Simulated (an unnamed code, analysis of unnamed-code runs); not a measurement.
## Local vibrational mode of the Na-H pair in ZnO (LDA)

Subject: Na-H pair in ZnO. Wanted: its local vibrational mode, in one set-up (LDA, 72-site cell, LDA lattice, 420 eV, k: the single point 1/4 1/4 1/4). The model is a cell of 72 host atoms with Na put on another atom's site and H put in between. The frequencies come from force constants among the defect atom and its neighbours, with the masses of the isotopes named. A local or semilocal functional is the cheapest first rung.

What was measured. O-H stretch, 1H: 3304 cm⁻¹ at 9 K, by FTIR absorption (“Critical increase in Na-doping facilitates acceptor band movements that yields ~180 meV shallow hole conduction in ZnO bulk crystals”, 2017, pmc:5341155). The calculation is set beside it at the end.

Program: the unnamed code. Level of theory: plane-wave PAW DFT, LDA; relaxation of all atoms of a defect supercell. Results are calculated unless marked as measured.

## Step 1: The starting structure

The cell holds 73 atoms: 35 Zn, 36 O, 1 Na and 1 H. Cell: a = 9.560 Å, b = 9.560 Å, c = 10.307 Å, α = 90.0°, β = 90.0°, γ = 120.0°. It derives from ZnO (space group P6_3mc). Nearest the centre at fractional (0.556, 0.444, 0.642): O39 at 0.48 Å, Na38 at 1.46 Å, H73 at 1.47 Å, Zn61 at 2.15 Å, Zn29 at 2.15 Å, Zn37 at 2.15 Å, O60 at 2.79 Å, O28 at 2.79 Å.

The host's primitive cell comes from a first run (plane-wave PAW DFT, LDA; relaxation of the host's cell and atoms): vectors of 3.187, 3.187 and 5.154 Å. That is 11.33 Å³ an atom, 4.8 % under the diffraction cell's volume. The supercell is built on it.

## Step 2: Relaxation, charge 0

Every later number rests on the structure around the defect, so the atoms are relaxed at the host's lattice first.

File relax/input.yaml:

```yaml
relax:
  f_tol: 0.01
  max_steps: 80
  random_displacement: { amplitude: 0.02, seed: 730 }
crystal:
  lattice:
    - [9.56031259, 0.0, 0.0]
    - [-4.78015629, 8.27947357, 0.0]
    - [0.0, 0.0, 10.30720213]
  atoms:
    - { symbol: Zn, position: [0.111111111, 0.222222222, 0.250171754] }
    - { symbol: Zn, position: [0.222222222, 0.111111111, 0.000171754] }
    - { symbol: O, position: [0.222222222, 0.111111111, 0.189333246] }
    - { symbol: O, position: [0.111111111, 0.222222222, 0.439333246] }
    - { symbol: Zn, position: [0.111111111, 0.222222222, 0.750171754] }
    - { symbol: Zn, position: [0.222222222, 0.111111111, 0.500171754] }
    - { symbol: O, position: [0.222222222, 0.111111111, 0.689333246] }
    - { symbol: O, position: [0.111111111, 0.222222222, 0.939333246] }
    - { symbol: Zn, position: [0.111111111, 0.555555556, 0.250171754] }
    - { symbol: Zn, position: [0.222222222, 0.444444444, 0.000171754] }
    - { symbol: O, position: [0.222222222, 0.444444444, 0.189333246] }
    - { symbol: O, position: [0.111111111, 0.555555556, 0.439333246] }
    - { symbol: Zn, position: [0.111111111, 0.555555556, 0.750171754] }
    - { symbol: Zn, position: [0.222222222, 0.444444444, 0.500171754] }
    - { symbol: O, position: [0.222222222, 0.444444444, 0.689333246] }
    - { symbol: O, position: [0.111111111, 0.555555556, 0.939333246] }
    - { symbol: Zn, position: [0.111111111, 0.888888889, 0.250171754] }
    - { symbol: Zn, position: [0.222222222, 0.777777778, 0.000171754] }
    - { symbol: O, position: [0.222222222, 0.777777778, 0.189333246] }
    - { symbol: O, position: [0.111111111, 0.888888889, 0.439333246] }
    - { symbol: Zn, position: [0.111111111, 0.888888889, 0.750171754] }
    - { symbol: Zn, position: [0.222222222, 0.777777778, 0.500171754] }
    - { symbol: O, position: [0.222222222, 0.777777778, 0.689333246] }
    - { symbol: O, position: [0.111111111, 0.888888889, 0.939333246] }
    - { symbol: Zn, position: [0.444444444, 0.222222222, 0.250171754] }
    - { symbol: Zn, position: [0.555555556, 0.111111111, 0.000171754] }
    - { symbol: O, position: [0.555555556, 0.111111111, 0.189333246] }
    - { symbol: O, position: [0.444444444, 0.222222222, 0.439333246] }
    - { symbol: Zn, position: [0.444444444, 0.222222222, 0.750171754] }
    - { symbol: Zn, position: [0.555555556, 0.111111111, 0.500171754] }
    - { symbol: O, position: [0.555555556, 0.111111111, 0.689333246] }
    - { symbol: O, position: [0.444444444, 0.222222222, 0.939333246] }
    - { symbol: Zn, position: [0.444444444, 0.555555556, 0.250171754] }
    - { symbol: Zn, position: [0.555555556, 0.444444444, 0.000171754] }
    - { symbol: O, position: [0.555555556, 0.444444444, 0.189333246] }
    - { symbol: O, position: [0.444444444, 0.555555556, 0.439333246] }
    - { symbol: Zn, position: [0.444444444, 0.555555556, 0.750171754] }
    - { symbol: Na, position: [0.555555556, 0.444444444, 0.500171754] }
    - { symbol: O, position: [0.555555556, 0.444444444, 0.689333246] }
    - { symbol: O, position: [0.444444444, 0.555555556, 0.939333246] }
    - { symbol: Zn, position: [0.444444444, 0.888888889, 0.250171754] }
    - { symbol: Zn, position: [0.555555556, 0.777777778, 0.000171754] }
    - { symbol: O, position: [0.555555556, 0.777777778, 0.189333246] }
    - { symbol: O, position: [0.444444444, 0.888888889, 0.439333246] }
    - { symbol: Zn, position: [0.444444444, 0.888888889, 0.750171754] }
    - { symbol: Zn, position: [0.555555556, 0.777777778, 0.500171754] }
    - { symbol: O, position: [0.555555556, 0.777777778, 0.689333246] }
    - { symbol: O, position: [0.444444444, 0.888888889, 0.939333246] }
    - { symbol: Zn, position: [0.777777778, 0.222222222, 0.250171754] }
    - { symbol: Zn, position: [0.888888889, 0.111111111, 0.000171754] }
    - { symbol: O, position: [0.888888889, 0.111111111, 0.189333246] }
    - { symbol: O, position: [0.777777778, 0.222222222, 0.439333246] }
    - { symbol: Zn, position: [0.777777778, 0.222222222, 0.750171754] }
    - { symbol: Zn, position: [0.888888889, 0.111111111, 0.500171754] }
    - { symbol: O, position: [0.888888889, 0.111111111, 0.689333246] }
    - { symbol: O, position: [0.777777778, 0.222222222, 0.939333246] }
    - { symbol: Zn, position: [0.777777778, 0.555555556, 0.250171754] }
    - { symbol: Zn, position: [0.888888889, 0.444444444, 0.000171754] }
    - { symbol: O, position: [0.888888889, 0.444444444, 0.189333246] }
    - { symbol: O, position: [0.777777778, 0.555555556, 0.439333246] }
    - { symbol: Zn, position: [0.777777778, 0.555555556, 0.750171754] }
    - { symbol: Zn, position: [0.888888889, 0.444444444, 0.500171754] }
    - { symbol: O, position: [0.888888889, 0.444444444, 0.689333246] }
    - { symbol: O, position: [0.777777778, 0.555555556, 0.939333246] }
    - { symbol: Zn, position: [0.777777778, 0.888888889, 0.250171754] }
    - { symbol: Zn, position: [0.888888889, 0.777777778, 0.000171754] }
    - { symbol: O, position: [0.888888889, 0.777777778, 0.189333246] }
    - { symbol: O, position: [0.777777778, 0.888888889, 0.439333246] }
    - { symbol: Zn, position: [0.777777778, 0.888888889, 0.750171754] }
    - { symbol: Zn, position: [0.888888889, 0.777777778, 0.500171754] }
    - { symbol: O, position: [0.888888889, 0.777777778, 0.689333246] }
    - { symbol: O, position: [0.777777778, 0.888888889, 0.939333246] }
    - { symbol: H, position: [0.555556, 0.444444, 0.784593] }
basis:
  ecutwfc: 420
  xc_grid: 2
hamiltonian:
  xc: lda
kpoints:
  mp_grid: { grid: [1, 1, 1], shift: [0.25, 0.25, 0.25] }
scf:
  occupations: { method: fermi_dirac, width: 0.01 }
  max_iter: 120
output:
  forces: true
checkpoint:
  write: "../relax.run"
  compress: false
  write_wavefunctions: true
  write_every: 100000
```

Command:

```bash
$ dft run input.yaml --threads 4 --pin off --max-ram 7536MiB --backend cpu --events-out ev --progress --plain --runs-dir out
```

Numbers of over 12 decimals in the logs are rounded to 6 here.

Log:

```text
[... repeated set-up lines and file paths are left out, and long positions are rounded to six places ...]
Engine: dft, aarch64-unknown-linux-gnu
Pseudopotentials: kind: paw
Pseudopotential: Zn, paw, valence charge 12, recommended cutoff 420 eV (normal), Zn.paw
Pseudopotential: O, paw, valence charge 6, recommended cutoff 420 eV (normal), O.paw
Pseudopotential: Na, paw, valence charge 9, recommended cutoff 420 eV (normal), Na.paw
Pseudopotential: H, paw, valence charge 1, recommended cutoff 420 eV (normal), H.paw
Functional definition: SPW92
  exchange = slater_x
  correlation = pw_c
Crystal: 73 atoms, lattice volume = 815.860 Å³
Basis set: ecut = 420 eV, 15935 PW (Γ), exchange–correlation on 128×128×144 points (8 copies of the dense FFT grid, shifted against one another)
Bands: 396, of which v1, the nominal top of the filled ones, is band 323 counted from 1 (322 counted from 0)
Symmetry: 1 space group operations
k-points: 1
Non-local potential: Zn, projectors of the file, l = 0: 2, l = 1: 2, l = 2: 3, l = 3: 1
Non-local potential: O, projectors of the file, l = 0: 2, l = 1: 2, l = 2: 1
Non-local potential: Na, projectors of the file, l = 0: 3, l = 1: 2, l = 2: 1
Non-local potential: H, projectors of the file, l = 0: 2, l = 1: 1
PAW form: soft (Blöchl's): semilocal exchange-correlation on the pseudo side does not see the compensation charge
PAW frozen core: Zn, regenerated for the run's functional, and the local potential with it (the file was generated under x = pbe(κ = 0.804, μ = 0.219515), c = pbe(β = 0.066725))
PAW frozen core: O, regenerated for the run's functional, and the local potential with it (the file was generated under x = pbe(κ = 0.804, μ = 0.219515), c = pbe(β = 0.066725))
PAW frozen core: Na, regenerated for the run's functional, and the local potential with it (the file was generated under x = pbe(κ = 0.804, μ = 0.219515), c = pbe(β = 0.066725))
PAW one-centre angular grid: Zn, 590 points (default); XC on 64 Gauss nodes
PAW one-centre angular grid: O, 110 points (default); XC on 64 Gauss nodes
PAW one-centre angular grid: Na, 110 points (default); XC on 64 Gauss nodes
PAW one-centre angular grid: H, 110 points (default); XC on 64 Gauss nodes
Initial density: superposition of atomic densities (neutral atoms: chi_scale 0, normalization atom), corrected by the library's trained network
Initial wavefunctions: pseudopotential atomic-orbital guess
Functional: x = slater, c = lda
SCF iter   1: F=—  HF=-135105.927540 eV  |F-HF|=—  |Δ(HF+E_count)|=         —  Δρ=1.95e-2  dr2=2.62e0  ethr=1.77e-3  ⟨swp⟩=6.0  Hψ=1682  notcnv=0  defer=2
preconditioner: auto → Resta (q_TF=auto, 2.624 Å⁻¹)  ε∞=7.4  [insulator: Δε(μ)=2.004 eV  Ē_g=13.028 eV  σ=0.010 eV  W_gap=1.00  n_scr=236 (ndim 8)  ℏωp=33.0 eV  f_vac=0.031  D(μ)=0.00/eV (n_scr^D=0)  ε∞_Penn≈7.4]
SCF iter   2: F=—  HF=-135105.227080 eV  |F-HF|=—  |Δ(HF+E_count)|=   7.00e-1  Δρ=4.13e-3  dr2=6.32e-2  ethr=4.05e-4  ⟨swp⟩=2.0  Hψ=744  notcnv=0  defer=69
SCF iter   3: F=—  HF=-135105.210661 eV  |F-HF|=—  |Δ(HF+E_count)|=   1.64e-2  Δρ=2.29e-3  dr2=2.76e-2  ethr=9.78e-6  ⟨swp⟩=2.0  Hψ=653  notcnv=0  defer=69
SCF iter   4: F=—  HF=-135105.203801 eV  |F-HF|=—  |Δ(HF+E_count)|=   6.86e-3  Δρ=9.03e-4  dr2=4.60e-3  ethr=4.27e-6  ⟨swp⟩=2.0  Hψ=653  notcnv=0  defer=69
SCF iter   5: F=—  HF=-135105.201832 eV  |F-HF|=—  |Δ(HF+E_count)|=   1.97e-3  Δρ=2.20e-4  dr2=5.03e-4  ethr=7.13e-7  ⟨swp⟩=2.0  Hψ=651  notcnv=0  defer=69
SCF iter   6: F=—  HF=-135105.203080 eV  |F-HF|=—  |Δ(HF+E_count)|=   1.25e-3  Δρ=1.71e-4  dr2=1.87e-4  ethr=7.78e-8  ⟨swp⟩=3.0  Hψ=650  notcnv=0  defer=69
SCF iter   7: F=—  HF=-135105.203035 eV  |F-HF|=—  |Δ(HF+E_count)|=   4.53e-5  Δρ=3.23e-5  dr2=1.08e-5  ethr=2.90e-8  ⟨swp⟩=3.0  Hψ=652  notcnv=0  defer=69
SCF iter   8: F=—  HF=-135105.203034 eV  |F-HF|=—  |Δ(HF+E_count)|=   5.15e-7  Δρ=1.90e-5  dr2=3.25e-6  ethr=3.87e-10  ⟨swp⟩=4.0  Hψ=1329  notcnv=0
SCF iter   9: F=-135105.203033 eV  HF=-135105.203034 eV  |F-HF|=8.64e-7  |Δ(HF+E_count)|=   9.91e-8  Δρ=1.06e-5  dr2=1.12e-6  ethr=3.87e-10  ⟨swp⟩=4.0  Hψ=1223  notcnv=0
SCF 1 converged in 9 iterations: F = -135105.203033 eV  dr2 = 1.12e-6
  greatest PAW one-centre occupation: 1.003 electrons in one spin orbital (limit 2), on the Na atom at site 37 (counted from 0), in its partial waves of l = 1
relax step   1: F+E_penalty+E_count = -135105.20303329 eV  Δ(F+E_penalty+E_count) = +0.000e0 eV  max|allowed force component| = 2.930e0 eV/Å  Δτ_max = 0.0000 Å  (9 SCF iters, dr2 threshold 2.50e-6 eV, accepted)
[... the SCF cycles and remarks between the steps are left out from here to the last step ...]
relax step   2: F+E_penalty+E_count = -135106.40790729 eV  Δ(F+E_penalty+E_count) = -1.205e0 eV  max|allowed force component| = 1.656e0 eV/Å  Δτ_max = 0.1223 Å  (7 SCF iters, dr2 threshold 1.00e-4 eV, accepted)
relax step   3: F+E_penalty+E_count = -135107.19330988 eV  Δ(F+E_penalty+E_count) = -7.854e-1 eV  max|allowed force component| = 2.074e-1 eV/Å  Δτ_max = 0.1971 Å  (7 SCF iters, dr2 threshold 1.00e-4 eV, accepted)
relax step   4: F+E_penalty+E_count = -135107.21781704 eV  Δ(F+E_penalty+E_count) = -2.451e-2 eV  max|allowed force component| = 4.860e-2 eV/Å  Δτ_max = 0.0451 Å  (7 SCF iters, dr2 threshold 2.69e-6 eV, accepted)
relax step   5: F+E_penalty+E_count = -135107.21726039 eV  Δ(F+E_penalty+E_count) = +5.566e-4 eV  max|allowed force component| = 2.226e-1 eV/Å  Δτ_max = 0.0132 Å  (8 SCF iters, dr2 threshold 1.48e-7 eV, rejected (line search))
relax step   6: F+E_penalty+E_count = -135107.21940039 eV  Δ(F+E_penalty+E_count) = -1.583e-3 eV  max|allowed force component| = 1.806e-2 eV/Å  Δτ_max = 0.0065 Å  (8 SCF iters, accepted)
relax step   7: F+E_penalty+E_count = -135107.21958617 eV  Δ(F+E_penalty+E_count) = -1.858e-4 eV  max|allowed force component| = 1.049e-2 eV/Å  Δτ_max = 0.0178 Å  (7 SCF iters, accepted)
SCF iter   1: F=—  HF=-135107.219119 eV  |F-HF|=—  |Δ(HF+E_count)|=         —  Δρ=6.79e-4  dr2=1.48e-3  ethr=1.68e-6  ⟨swp⟩=6.0  Hψ=1102  notcnv=0  defer=67
SCF iter   2: F=—  HF=-135107.218549 eV  |F-HF|=—  |Δ(HF+E_count)|=   5.69e-4  Δρ=3.35e-4  dr2=3.55e-4  ethr=2.29e-7  ⟨swp⟩=2.0  Hψ=738  notcnv=0  defer=67
SCF iter   3: F=—  HF=-135107.218425 eV  |F-HF|=—  |Δ(HF+E_count)|=   1.25e-4  Δρ=4.88e-5  dr2=1.60e-5  ethr=5.50e-8  ⟨swp⟩=2.0  Hψ=650  notcnv=0  defer=67
SCF iter   4: F=—  HF=-135107.219573 eV  |F-HF|=—  |Δ(HF+E_count)|=   1.15e-3  Δρ=2.64e-5  dr2=4.46e-6  ethr=2.47e-9  ⟨swp⟩=2.0  Hψ=651  notcnv=0  defer=67
SCF iter   5: F=—  HF=-135107.219572 eV  |F-HF|=—  |Δ(HF+E_count)|=   4.67e-7  Δρ=7.31e-6  dr2=4.15e-7  ethr=6.91e-10  ⟨swp⟩=2.0  Hψ=650  notcnv=0  defer=67
SCF iter   6: F=—  HF=-135107.219572 eV  |F-HF|=—  |Δ(HF+E_count)|=   5.49e-8  Δρ=4.41e-6  dr2=1.41e-7  ethr=1.55e-11  ⟨swp⟩=5.0  Hψ=1479  notcnv=0
SCF iter   7: F=-135107.219572 eV  HF=-135107.219572 eV  |F-HF|=9.17e-9  |Δ(HF+E_count)|=   6.43e-8  Δρ=1.07e-6  dr2=1.61e-8  ethr=1.55e-11  ⟨swp⟩=4.0  Hψ=1266  notcnv=0
SCF 8 converged in 7 iterations: F = -135107.219572 eV  dr2 = 1.61e-8
relax step   8: F+E_penalty+E_count = -135107.21957198 eV  Δ(F+E_penalty+E_count) = +1.419e-5 eV  max|allowed force component| = 6.258e-3 eV/Å  Δτ_max = 0.0051 Å  (7 SCF iters, accepted)
NSCF: frozen V_eff on 1 k-points
the band table was solved once a step of the walk had ended and its energy, with any forces and stress, was formed, with the checks that follow a solve (1327 applications of the Hamiltonian). They found nothing against the state; [...]
SCF converged after 7 iterations
Free energy (F): -135107.219572 eV
Harris-Foulkes:  -135107.219572 eV  (|F-HF|=9.17e-9)
Internal energy: -135107.219572 eV  (E = F + TS)
E sigma→0 (E₀):  -135107.219572 eV
Fermi energy:    8.554037 eV
--- Per-component energies (eV) ---
  E_band       = 1008.405461
  E_kinetic    = 11031.372535
  E_local      = -70620.613931  (includes V_loc(G=0)·N_el)
  E_nonlocal   = 23690.410232
  E_hartree    = 28845.653322
  E_xc         = -7382.092485
  E_vxc        = -5269.597321  (∫ρ·V_xc dr)
  E_paw        = -67144.600915  (= ΣΔE_a)
  E_vpaw       = -15514.550528  (= ΣTr[D̂ρ^β])
  E_aug_tail   = 0.077282  (compensation charges beyond the density's cutoff)
  E_ewald      = -53585.555622
  E_core_change = 58.130010  (= ΣΔE_core)
  E_smearing   = -0.000000  (= −TS)
  E_closure    = 0.000000  (closes the sum)
  Σ components = -135107.219572   (vs F -135107.219572, Δ=0.00e0)
--- Forces (eV/Å), atoms counted from 1 ---
  atom   1  Zn    -0.00508413    -0.00381523    -0.00031625
  atom   2  Zn     0.00459113     0.00140895     0.00070734
  [... 25 atoms left out ...]
  atom  28  O      0.00192282    -0.00002280    -0.00022027
  atom  29  Zn    -0.00483173    -0.00204873    -0.00112520
  [... 1 atom left out ...]
  atom  31  O      0.00122738     0.00072828    -0.00112694
  [... 4 atoms left out ...]
  atom  36  O      0.00591616    -0.00067702     0.00287793
  atom  37  Zn    -0.00335449    -0.00381218     0.00111012
  atom  38  Na    -0.00553150    -0.00233841    -0.00190940
  atom  39  O      0.00157073    -0.00038577     0.00140435
  [... 20 atoms left out ...]
  atom  60  O      0.00596561     0.00294391    -0.00068967
  atom  61  Zn    -0.00240687    -0.00250481    -0.00072509
  [... 11 atoms left out ...]
  atom  73  H      0.00057222     0.00220575    -0.00074556
  max |Σ_I F_I| component: 5.98e-5 eV/Å
--- Band table (eV) ---
  k-point 0: bands = ["-40.8613", "-13.5390", "-13.4589", "-13.4581", [... 388 left out ...] "17.5740", "17.7071", "17.7848", "17.8530"]
--- Relaxed structure (8 steps of the walk, 7 accepted, 0 SCFs on fresh bases) ---
  F+E_penalty+E_count = -135107.21957198 eV   max|allowed force component| = 6.258e-3 eV/Å
  atoms:
    - { symbol: Zn, position: [0.111818, 0.222886, 0.248517] }
    - { symbol: Zn, position: [0.222225, 0.110652, -0.000417] }
    [... 25 atoms left out ...]
    - { symbol: O, position: [0.435953, 0.204409, 0.437222] }
    - { symbol: Zn, position: [0.432936, 0.199048, 0.749801] }
    [... 1 atom left out ...]
    - { symbol: O, position: [0.558296, 0.110449, 0.686978] }
    [... 4 atoms left out ...]
    - { symbol: O, position: [0.436145, 0.563850, 0.437122] }
    - { symbol: Zn, position: [0.432745, 0.567982, 0.749744] }
    - { symbol: Na, position: [0.555848, 0.444168, 0.510335] }
    - { symbol: O, position: [0.555679, 0.444798, 0.723760] }
    [... 20 atoms left out ...]
    - { symbol: O, position: [0.795463, 0.563857, 0.437252] }
    - { symbol: Zn, position: [0.801361, 0.567571, 0.749949] }
    [... 11 atoms left out ...]
    - { symbol: H, position: [0.555029, 0.444890, 0.819763] }
```

Elapsed: 2.2 min, on 4 threads of Arm Neoverse V2, shared host; peak memory 2 GiB.

[end of part 1 of 2]

[Logs are printed without paths, hosts, clocks, repeated set-up lines and the standing remarks that a program may print on its own settings, such as how far it seeks lower states.]

[Hosts, paths, dates, database ids (printed as entryN), source tags and the programs' standing remarks are cut or masked in the printed files.]

[For some hosts the program warned that the k-mesh of the response run may be too coarse for force constants and the static dielectric constant; such warnings are not shown here.]
